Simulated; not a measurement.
# SnO2 (Cassiterite): band edges against volume

How do the gap and the masses of SnO2 (Cassiterite) follow its volume? The cell was relaxed beforehand at this level; its volume lies 1.3 % over that of the starting entry.

Method: DFT r2SCAN, scalar-relativistic, plane waves, PAW; PAW set soft_1.

### 1. The starting structure

The structure is tetragonal, space group P4_2/mnm (No. 136). Conventional cell: a = 4.758 Å, b = 4.758 Å, c = 3.200 Å, α = 90.00°, β = 90.00°, γ = 90.00°. Nearest to Sn lie 6 O at 2.06 to 2.07 Å. Nearest to O lie 3 Sn at 2.06 to 2.07 Å. Farther neighbours and most contacts between anions are not listed.

As a file:

```cif
data_structure
_symmetry_space_group_name_H-M 'P 1'
_symmetry_Int_Tables_number 1
_cell_length_a 4.7583
_cell_length_b 4.7583
_cell_length_c 3.2000
_cell_angle_alpha 90.000
_cell_angle_beta 90.000
_cell_angle_gamma 90.000
_cell_volume 72.45
loop_
_atom_site_label
_atom_site_type_symbol
_atom_site_fract_x
_atom_site_fract_y
_atom_site_fract_z
_atom_site_occupancy
Sn1 Sn 0.00000 0.00000 0.00000 1
Sn2 Sn 0.50000 0.50000 0.50000 1
O3 O 0.30590 0.30590 0.00000 1
O4 O 0.19410 0.80590 0.50000 1
O5 O 0.69410 0.69410 0.00000 1
O6 O 0.80590 0.19410 0.50000 1
```

### 2. Tighter thresholds

The runs that follow take small differences, which need a base closer to rest than an ordinary relaxation gives.

Contents of input.yaml:

```yaml
crystal:
  lattice:
    - [4.7582826522, 0.0, 0.0]
    - [0.0, 4.7582826522, 0.0]
    - [0.0, 0.0, 3.2000342775]
  atoms:
    - { symbol: Sn, position: [0.0, 0.0, 0.0] }
    - { symbol: Sn, position: [0.5, 0.5, 0.5] }
    - { symbol: O, position: [0.3059045337, 0.3059045337, 0.0] }
    - { symbol: O, position: [0.1940954663, 0.8059045337, 0.5] }
    - { symbol: O, position: [0.6940954663, 0.6940954663, 0.0] }
    - { symbol: O, position: [0.8059045337, 0.1940954663, 0.5] }
kpoints:
  mp_grid: { grid: [6, 6, 8] }
hamiltonian:
  xc: r2scan
  pseudopotentials: { kind: paw, paw: { folder: soft_1 } }
scf:
  occupations: { method: fixed }
output:
  forces: true
  stress: true
  eigenvalues: true
basis:
  ecutwfc: 600.0
relax:
  adjacent_minimum: "off"
  f_tol: 0.001
  max_steps: 60
  cell: { stress_tol: 0.01 }
```

On the command line:

```console
$ dft run input.yaml --threads 4 --pin off --max-ram 9216MiB --backend cpu --events-out ev --progress --plain --runs-dir out
```

Numbers of over 12 decimals in the logs are rounded to 6 here.

The log of the run:

```text
Engine: dft, x86_64-unknown-linux-gnu
Pseudopotentials: kind: paw
Pseudopotential: Sn, paw, valence charge 14, recommended cutoff 500 eV (meta_gga), soft_1/Sn.paw
Pseudopotential: O, paw, valence charge 6, recommended cutoff 500 eV (meta_gga), soft_1/O.paw
Functional definition: r2SCAN
  parameter k0 = 0.174
  parameter k1 = 0.065
  parameter a1 = 4.9479
[...]
cell:  # Å, volume = 72.4528 Å³
    - [4.7582826522, 0.0, 0.0]
    - [0.0, 4.7582826522, 0.0]
    - [0.0, 0.0, 3.2000342775]
  atoms:
    - { symbol: Sn, position: [0.0, 0.0, 0.0] }
    - { symbol: Sn, position: [0.5, 0.5, 0.500000] }
    - { symbol: O, position: [0.3059045337, 0.3059045337, 0.0] }
    - { symbol: O, position: [0.194095, 0.8059045337, 0.500000] }
    - { symbol: O, position: [0.694095, 0.694095, 0.0] }
    - { symbol: O, position: [0.8059045337, 0.194095, 0.500000] }
[key lines of the parts left out:]
SCF converged after 5 iterations
Free energy (F): -14352.578979 eV
Fermi energy:    8.933441 eV
P = ⅓ Tr σ = 0.0028 GPa (0.028 kbar)
```

It took 30 s on 4 threads of Intel Xeon at 2.50GHz (Skylake/Cascade Lake), shared host; peak memory 0.67 GiB; 88 s of CPU time.

Little changed from the start: no atom moved by 0.005 Å and no cell edge by 0.1 %.

This step gave:

- free energy: -14352.5790 eV
- pressure: 0.002778 GPa
- energy per atom: -2392.0965 eV
- volume per atom: 12.08 Å³/atom
- VBM k: 0, 0, 0
- CBM k: 0, 0, 0
- gap on the ground-state mesh: 1.794 eV
- direct gap on the ground-state mesh: 1.794 eV

### 3. Cell, V/V0 = 1

Only what the input leaves free is relaxed, among it some of the cell's degrees of freedom.

The unstrained member of the series.

Changes to input.yaml since step 2:

```diff
@@ -18,3 +18,3 @@
 scf:
-  occupations: { method: fixed }
+  occupations: { method: gaussian, width: 0.02 }
 output:
@@ -29,2 +29,2 @@
   max_steps: 60
-  cell: { stress_tol: 0.01 }
+  cell: { stress_tol: 0.02, fix: [volume] }
```

The log of the run:

```text
[...]
Crystal: 6 atoms, lattice volume = 72.453 Å³
Basis set: ecut = 600 eV, 2441 PW (Γ), exchange–correlation on 160×160×108 points (64 copies of the dense FFT grid, shifted against one another)
Bands: 32, of which v1, the nominal top of the filled ones, is band 26 counted from 1 (25 counted from 0)
Symmetry: 16 space group operations
[...]
k-points: 50 of 288
[...]
cell:  # Å, volume = 72.4528 Å³
    - [4.7582826522, 0.0, 0.0]
    - [0.0, 4.7582826522, 0.0]
    - [0.0, 0.0, 3.2000342775]
  atoms:
    - { symbol: Sn, position: [0.0, 0.0, 0.0] }
    - { symbol: Sn, position: [0.5, 0.5, 0.500000] }
    - { symbol: O, position: [0.3059045337, 0.3059045337, 0.0] }
    - { symbol: O, position: [0.194095, 0.8059045337, 0.500000] }
    - { symbol: O, position: [0.694095, 0.694095, 0.0] }
    - { symbol: O, position: [0.8059045337, 0.194095, 0.500000] }
[key lines of the parts left out:]
SCF converged after 4 iterations
Free energy (F): -14352.578979 eV
Fermi energy:    9.830667 eV
P = ⅓ Tr σ = 0.0028 GPa (0.028 kbar)
```

The job ended after 30 s (4 threads; peak memory 0.68 GiB).

Little changed from the start: no atom moved by 0.005 Å and no cell edge by 0.1 %.

The pressure is 0.00 GPa.

### 4. Band edges, V/V0 = 1

The curvature is taken from levels at small steps around each extremum, in 13 directions and at two step lengths.

input.yaml, the sections that differ from step 3:

```yaml
scf:
  occupations: { method: gaussian, width: 0.01 }
  n_extra_bands: 12
output:
  eigenvalues: true
  eigenstates:
    kpoints:
      - [0.0, 0.0, 0.0]
      - [0.006058434, 0.0, 0.0]
      - [0.0, 0.006058434, 0.0]
      - [0.0, 0.0, 0.00407441]
      - [0.00428396, 0.00428396, 0.0]
      - [0.00428396, -0.00428396, 0.0]
      - [0.00428396, 0.0, 0.002881043]
      - [0.00428396, 0.0, -0.002881043]
      [... 98 more points cut here ...]
checkpoint:
  read: start.run
  write: ck
  compress: false
  write_wavefunctions: false
  write_every: 100000
# crystal, kpoints, hamiltonian, basis: as in step 3
# relax: removed
```

The log of the run:

```text
[...]
Crystal: 6 atoms, lattice volume = 72.453 Å³
Basis set: ecut = 600 eV, 2441 PW (Γ), exchange–correlation on 160×160×108 points (64 copies of the dense FFT grid, shifted against one another)
Bands: 38, of which v1, the nominal top of the filled ones, is band 26 counted from 1 (25 counted from 0)
Symmetry: 16 space group operations
[...]
k-points: 50 of 288
[...]
--- Band table (eV; the first three rows and the last of 50) ---
  k-point 0: bands = [... 22 lower, 7.7365, 8.1652, 8.1652, 8.9334, 10.7279, 15.7753, 15.9895, 15.9895, ... 8 higher]
  k-point 1: bands = [... 22 lower, 7.1720, 8.1987, 8.1987, 8.8021, 11.6617, 16.0993, 16.6470, 16.6470, ... 8 higher]
  k-point 2: bands = [... 22 lower, 6.4925, 8.0944, 8.0944, 8.4312, 13.3023, 16.5827, 18.1185, 18.1185, ... 8 higher]
  k-point 49: bands = [... 22 lower, 7.9847, 7.9847, 8.0855, 8.0855, 14.4681, 14.4681, 18.5860, 18.5860, ... 8 higher]
[key lines of the parts left out:]
SCF converged after 2 iterations
Free energy (F): -14352.578979 eV
Fermi energy:    9.830664 eV
```

It took 23 s on 4 threads; peak memory 0.66 GiB.

Principal masses from central differences at 0.008 and 0.03 1/Å; none where several bands meet, where no mass tensor could be fitted or where the gap at the point is too small for a parabola. Band extrema:

```csv
band,point,k1,k2,k3,valleys in the zone,degeneracy,E - E_VBM (eV),direct gap there (eV),m1 (m_e),m2 (m_e),m3 (m_e),DOS mass of one valley (m_e),conductivity mass (m_e),non-parabolicity (1/eV)
conduction,Γ,0,0,0,1,1,1.794,1.794,0.194,0.23,0.23,0.217,0.217,-
valence,Γ,0,0,0,1,1,0,1.794,1.31,1.31,1.73,1.44,1.42,-
```

The gap is 1.794 eV.

### 5. Cell, V/V0 = 0.98

The volume is imposed; shape and ions relax where symmetry leaves them free.

The cell differs from the one that the last finished run ended in (a 4.758 → 4.726 Å, b 4.758 → 4.726 Å, c 3.200 → 3.179 Å).

Contents of input.yaml:

```yaml
crystal:
  lattice:
    - [4.7263469071, 0.0, 0.0]
    - [0.0, 4.7263469071, 0.0]
    - [0.0, 0.0, 3.1785568903]
  atoms:
    - { symbol: Sn, position: [0.0, 0.0, 0.0] }
    - { symbol: Sn, position: [0.5, 0.5, 0.5] }
    - { symbol: O, position: [0.3059045337, 0.3059045337, 0.0] }
    - { symbol: O, position: [0.1940954663, 0.8059045337, 0.5] }
    - { symbol: O, position: [0.6940954663, 0.6940954663, 0.0] }
    - { symbol: O, position: [0.8059045337, 0.1940954663, 0.5] }
kpoints:
  mp_grid: { grid: [6, 6, 8] }
hamiltonian:
  xc: r2scan
  pseudopotentials: { kind: paw, paw: { folder: soft_1 } }
scf:
  occupations: { method: gaussian, width: 0.02 }
output:
  forces: true
  stress: true
  eigenvalues: true
basis:
  ecutwfc: 600.0
relax:
  adjacent_minimum: "off"
  f_tol: 0.001
  max_steps: 60
  cell: { stress_tol: 0.02, fix: [volume] }
```

The log of the run:

```text
[...]
Crystal: 6 atoms, lattice volume = 71.004 Å³
Basis set: ecut = 600 eV, 2393 PW (Γ), exchange–correlation on 160×160×108 points (64 copies of the dense FFT grid, shifted against one another)
Bands: 32, of which v1, the nominal top of the filled ones, is band 26 counted from 1 (25 counted from 0)
Symmetry: 16 space group operations
[...]
k-points: 50 of 288
[...]
cell:  # Å, volume = 71.0037 Å³
    - [4.719252, 0.0, 0.0]
    - [0.0, 4.719252, 0.0]
    - [0.0, 0.0, 3.188121]
  atoms:
    - { symbol: Sn, position: [0, 0, 0.0] }
    - { symbol: Sn, position: [0.5, 0.5, 0.5] }
    - { symbol: O, position: [0.305568, 0.305568, 0.0] }
    - { symbol: O, position: [0.194432, 0.805568, 0.5] }
    - { symbol: O, position: [0.694432, 0.694432, 0.0] }
    - { symbol: O, position: [0.805568, 0.194432, 0.5] }
[key lines of the parts left out:]
SCF converged after 5 iterations
Free energy (F): -14352.559830 eV
Fermi energy:    10.247552 eV
P = ⅓ Tr σ = 4.3179 GPa (43.179 kbar)
```

Wall time 55 s (4 threads); peak memory 0.69 GiB; 3.1 min of CPU time.

The steps of the relaxation:

```csv
step,energy less that of the first step (eV),largest force component (eV/Å),pressure (GPa),volume (Å³)
1,0.0000,0.0520,4.57,71.00
2,-0.0009,0.0397,4.42,71.00
3,-0.0011,0.0114,4.31,71.00
4,-0.0012,0.0000,4.32,71.00
5*,-0.0012,0.0000,4.32,71.00
```

Relaxation steps marked * repeat the geometry before them on a plane-wave basis chosen anew for their cell, so energy and pressure can jump there.

The run keeps the 16 symmetry operations that it works with, so distortions that break them were not tested.

```csv
"conventional cell, symmetrised",before,after,change
a (Å),4.726,4.719,-0.2 %
b (Å),4.726,4.719,-0.2 %
c (Å),3.179,3.188,+0.3 %
volume (Å³/atom),11.83,11.83,+0.0 %
```

Final coordinates:

```xyz
6
Lattice="4.7193 0.0000 0.0000 0.0000 4.7193 0.0000 0.0000 0.0000 3.1881" Properties=species:S:1:pos:R:3 pbc="T T T"
Sn    0.0000    0.0000    0.0000
Sn    2.3596    2.3596    1.5941
O     1.4421    1.4421    0.0000
O     0.9176    3.8017    1.5941
O     3.2772    3.2772    0.0000
O     3.8017    0.9176    1.5941
```

The pressure is 4.32 GPa.

The cell grew by 0.0 % in volume.

### 6. Band edges, V/V0 = 0.98

Contents of input.yaml:

```yaml
crystal:
  lattice:
    - [4.7192524729, 0.0, 0.0]
    - [0.0, 4.7192524729, 0.0]
    - [0.0, 0.0, 3.1881206984]
  atoms:
    - { symbol: Sn, position: [0.0, 0.0, 0.0] }
    - { symbol: Sn, position: [0.5, 0.5, 0.5] }
    - { symbol: O, position: [0.305568222, 0.305568222, 0.0] }
    - { symbol: O, position: [0.194431778, 0.805568222, 0.5] }
    - { symbol: O, position: [0.694431778, 0.694431778, 0.0] }
    - { symbol: O, position: [0.805568222, 0.194431778, 0.5] }
kpoints:
  mp_grid: { grid: [6, 6, 8] }
hamiltonian:
  xc: r2scan
  pseudopotentials: { kind: paw, paw: { folder: soft_1 } }
scf:
  occupations: { method: gaussian, width: 0.01 }
  n_extra_bands: 12
output:
  eigenvalues: true
  eigenstates:
    kpoints:
      - [0.0, 0.0, 0.0]
      - [0.006008739, 0.0, 0.0]
      - [0.0, 0.006008739, 0.0]
      - [0.0, 0.0, 0.004059241]
      - [0.00424882, 0.00424882, 0.0]
      - [0.00424882, -0.00424882, 0.0]
      - [0.00424882, 0.0, 0.002870317]
      - [0.00424882, 0.0, -0.002870317]
      [... 98 more points cut here ...]
basis:
  ecutwfc: 600.0
checkpoint:
  read: start.run
  write: ck
  compress: false
  write_wavefunctions: false
  write_every: 100000
```

The log of the run:

```text
[...]
Crystal: 6 atoms, lattice volume = 71.004 Å³
Basis set: ecut = 600 eV, 2401 PW (Γ), exchange–correlation on 160×160×108 points (64 copies of the dense FFT grid, shifted against one another)
Bands: 38, of which v1, the nominal top of the filled ones, is band 26 counted from 1 (25 counted from 0)
Symmetry: 16 space group operations
[...]
k-points: 50 of 288
[...]
--- Band table (eV; the first three rows and the last of 50) ---
  k-point 0: bands = [... 22 lower, 8.0399, 8.4564, 8.4564, 9.2376, 11.2575, 16.2468, 16.3783, 16.3783, ... 8 higher]
  k-point 1: bands = [... 22 lower, 7.4648, 8.4925, 8.4925, 9.1007, 12.1754, 16.5850, 17.0442, 17.0442, ... 8 higher]
  k-point 2: bands = [... 22 lower, 6.8291, 8.3853, 8.3853, 8.7150, 13.8223, 17.1043, 18.5354, 18.5354, ... 8 higher]
  k-point 49: bands = [... 22 lower, 8.2779, 8.2779, 8.3729, 8.3729, 14.9806, 14.9806, 19.0108, 19.0108, ... 8 higher]
[key lines of the parts left out:]
SCF converged after 2 iterations
Free energy (F): -14352.559830 eV
Fermi energy:    10.247550 eV
```

Elapsed: 21 s, on 4 threads; peak memory 0.65 GiB; 77 s of CPU time.

Principal masses from central differences at 0.008 and 0.03 1/Å; none where several bands meet, where no mass tensor could be fitted or where the gap at the point is too small for a parabola. Band extrema:

```csv
band,point,k1,k2,k3,valleys in the zone,degeneracy,E - E_VBM (eV),direct gap there (eV),m1 (m_e),m2 (m_e),m3 (m_e),DOS mass of one valley (m_e),conductivity mass (m_e),non-parabolicity (1/eV)
conduction,Γ,0,0,0,1,1,2.02,2.02,0.202,0.24,0.24,0.227,0.226,-
valence,Γ,0,0,0,1,1,0,2.02,1.3,1.3,1.67,1.41,1.4,-
```

The gap is 2.020 eV, +225 meV against the first member of the series.

### 7. Cell, V/V0 = 1.02

The cell differs from the one that the last finished run ended in (a 4.719 → 4.790 Å, b 4.719 → 4.790 Å, c 3.188 → 3.221 Å).

Contents of input.yaml:

```yaml
crystal:
  lattice:
    - [4.7897953762, 0.0, 0.0]
    - [0.0, 4.7897953762, 0.0]
    - [0.0, 0.0, 3.2212271751]
  atoms:
    - { symbol: Sn, position: [0.0, 0.0, 0.0] }
    - { symbol: Sn, position: [0.5, 0.5, 0.5] }
    - { symbol: O, position: [0.3059045337, 0.3059045337, 0.0] }
    - { symbol: O, position: [0.1940954663, 0.8059045337, 0.5] }
    - { symbol: O, position: [0.6940954663, 0.6940954663, 0.0] }
    - { symbol: O, position: [0.8059045337, 0.1940954663, 0.5] }
kpoints:
  mp_grid: { grid: [6, 6, 8] }
hamiltonian:
  xc: r2scan
  pseudopotentials: { kind: paw, paw: { folder: soft_1 } }
scf:
  occupations: { method: gaussian, width: 0.02 }
output:
  forces: true
  stress: true
  eigenvalues: true
basis:
  ecutwfc: 600.0
relax:
  adjacent_minimum: "off"
  f_tol: 0.001
  max_steps: 60
  cell: { stress_tol: 0.02, fix: [volume] }
```

The log of the run:

```text
[...]
Crystal: 6 atoms, lattice volume = 73.902 Å³
Basis set: ecut = 600 eV, 2481 PW (Γ), exchange–correlation on 160×160×108 points (64 copies of the dense FFT grid, shifted against one another)
Bands: 32, of which v1, the nominal top of the filled ones, is band 26 counted from 1 (25 counted from 0)
Symmetry: 16 space group operations
[...]
k-points: 50 of 288
[...]
cell:  # Å, volume = 73.9018 Å³
    - [4.797424, 0, 0.0]
    - [0, 4.797424, 0.0]
    - [0.0, 0.0, 3.210990]
  atoms:
    - { symbol: Sn, position: [0, 0, 0.0] }
    - { symbol: Sn, position: [0.500000, 0.500000, 0.500000] }
    - { symbol: O, position: [0.306316, 0.306316, 0.0] }
    - { symbol: O, position: [0.193684, 0.806316, 0.500000] }
    - { symbol: O, position: [0.693684, 0.693684, 0.0] }
    - { symbol: O, position: [0.806316, 0.193684, 0.500000] }
[key lines of the parts left out:]
SCF converged after 4 iterations
Free energy (F): -14352.561428 eV
Fermi energy:    9.431510 eV
P = ⅓ Tr σ = -3.8042 GPa (-38.042 kbar)
```

It took 49 s on 4 threads; peak memory 0.69 GiB; 2.9 min of CPU time.

Relaxation path:

```csv
step,energy less that of the first step (eV),largest force component (eV/Å),pressure (GPa),volume (Å³)
1,0.0000,0.0481,-4.07,73.90
2,-0.0008,0.0419,-3.93,73.90
3,-0.0012,0.0121,-3.78,73.90
4,-0.0012,0.0000,-3.80,73.90
5*,-0.0012,0.0001,-3.80,73.90
```

Relaxation steps marked * repeat the geometry before them on a plane-wave basis chosen anew for their cell, so energy and pressure can jump there.

Forces are held to the 16 operations that the run works with; a distortion that breaks them can't arise in this run.

```csv
"conventional cell, symmetrised",before,after,change
a (Å),4.790,4.797,+0.2 %
b (Å),4.790,4.797,+0.2 %
c (Å),3.221,3.211,-0.3 %
volume (Å³/atom),12.32,12.32,-0.0 %
```

The pressure is -3.80 GPa.

### 8. Band edges, V/V0 = 1.02

Contents of input.yaml:

```yaml
crystal:
  lattice:
    - [4.7974243297, 0.0, 0.0]
    - [0.0, 4.7974243297, 0.0]
    - [0.0, 0.0, 3.2109904101]
  atoms:
    - { symbol: Sn, position: [0.0, 0.0, 0.0] }
    - { symbol: Sn, position: [0.5, 0.5, 0.5] }
    - { symbol: O, position: [0.3063155084, 0.3063155084, 0.0] }
    - { symbol: O, position: [0.1936844916, 0.8063155084, 0.5] }
    - { symbol: O, position: [0.6936844916, 0.6936844916, 0.0] }
    - { symbol: O, position: [0.8063155084, 0.1936844916, 0.5] }
kpoints:
  mp_grid: { grid: [6, 6, 8] }
hamiltonian:
  xc: r2scan
  pseudopotentials: { kind: paw, paw: { folder: soft_1 } }
scf:
  occupations: { method: gaussian, width: 0.01 }
  n_extra_bands: 12
output:
  eigenvalues: true
  eigenstates:
    kpoints:
      - [0.0, 0.0, 0.0]
      - [0.00610827, 0.0, 0.0]
      - [0.0, 0.00610827, 0.0]
      - [0.0, 0.0, 0.00408836]
      - [0.004319199, 0.004319199, 0.0]
      - [0.004319199, -0.004319199, 0.0]
      - [0.004319199, 0.0, 0.002890907]
      - [0.004319199, 0.0, -0.002890907]
      [... 98 more points cut here ...]
basis:
  ecutwfc: 600.0
checkpoint:
  read: start.run
  write: ck
  compress: false
  write_wavefunctions: false
  write_every: 100000
```

The log of the run:

```text
[...]
Crystal: 6 atoms, lattice volume = 73.902 Å³
Basis set: ecut = 600 eV, 2481 PW (Γ), exchange–correlation on 160×160×108 points (64 copies of the dense FFT grid, shifted against one another)
Bands: 38, of which v1, the nominal top of the filled ones, is band 26 counted from 1 (25 counted from 0)
Symmetry: 16 space group operations
[...]
k-points: 50 of 288
[...]
--- Band table (eV; the first three rows and the last of 50) ---
  k-point 0: bands = [... 22 lower, 7.4462, 7.8838, 7.8838, 8.6394, 10.2236, 15.3165, 15.6160, 15.6160, ... 8 higher]
  k-point 1: bands = [... 22 lower, 6.8907, 7.9155, 7.9155, 8.5136, 11.1733, 15.6274, 16.2653, 16.2653, ... 8 higher]
  k-point 2: bands = [... 22 lower, 6.1673, 7.8144, 7.8144, 8.1571, 12.8071, 16.0784, 17.7167, 17.7167, ... 8 higher]
  k-point 49: bands = [... 22 lower, 7.7007, 7.7007, 7.8080, 7.8080, 13.9808, 13.9808, 18.1680, 18.1680, ... 8 higher]
[key lines of the parts left out:]
SCF converged after 2 iterations
Free energy (F): -14352.561428 eV
Fermi energy:    9.431507 eV
```

The job ended after 20 s (4 threads; peak memory 0.66 GiB; 77 s of CPU time).

Principal masses from central differences at 0.008 and 0.03 1/Å; none where several bands meet, where no mass tensor could be fitted or where the gap at the point is too small for a parabola. Band extrema:

```csv
band,point,k1,k2,k3,valleys in the zone,degeneracy,E - E_VBM (eV),direct gap there (eV),m1 (m_e),m2 (m_e),m3 (m_e),DOS mass of one valley (m_e),conductivity mass (m_e),non-parabolicity (1/eV)
conduction,Γ,0,0,0,1,1,1.584,1.584,0.186,0.22,0.22,0.208,0.208,-
valence,Γ,0,0,0,1,1,0,1.584,1.33,1.33,1.79,1.47,1.45,-
```

The gap is 1.584 eV, -210 meV against the first member of the series.

(Continued in part 2 of 3.)

[Launcher and loader lines and one remark on files are left out of these logs.]

[Logs are printed without paths, hosts, clocks, repeated set-up lines and the standing remarks that a program may print on its own settings, such as how far it seeks lower states.]

[Hosts, paths, dates, database ids (printed as entryN), source tags and the programs' standing remarks are cut or masked in the printed files.]
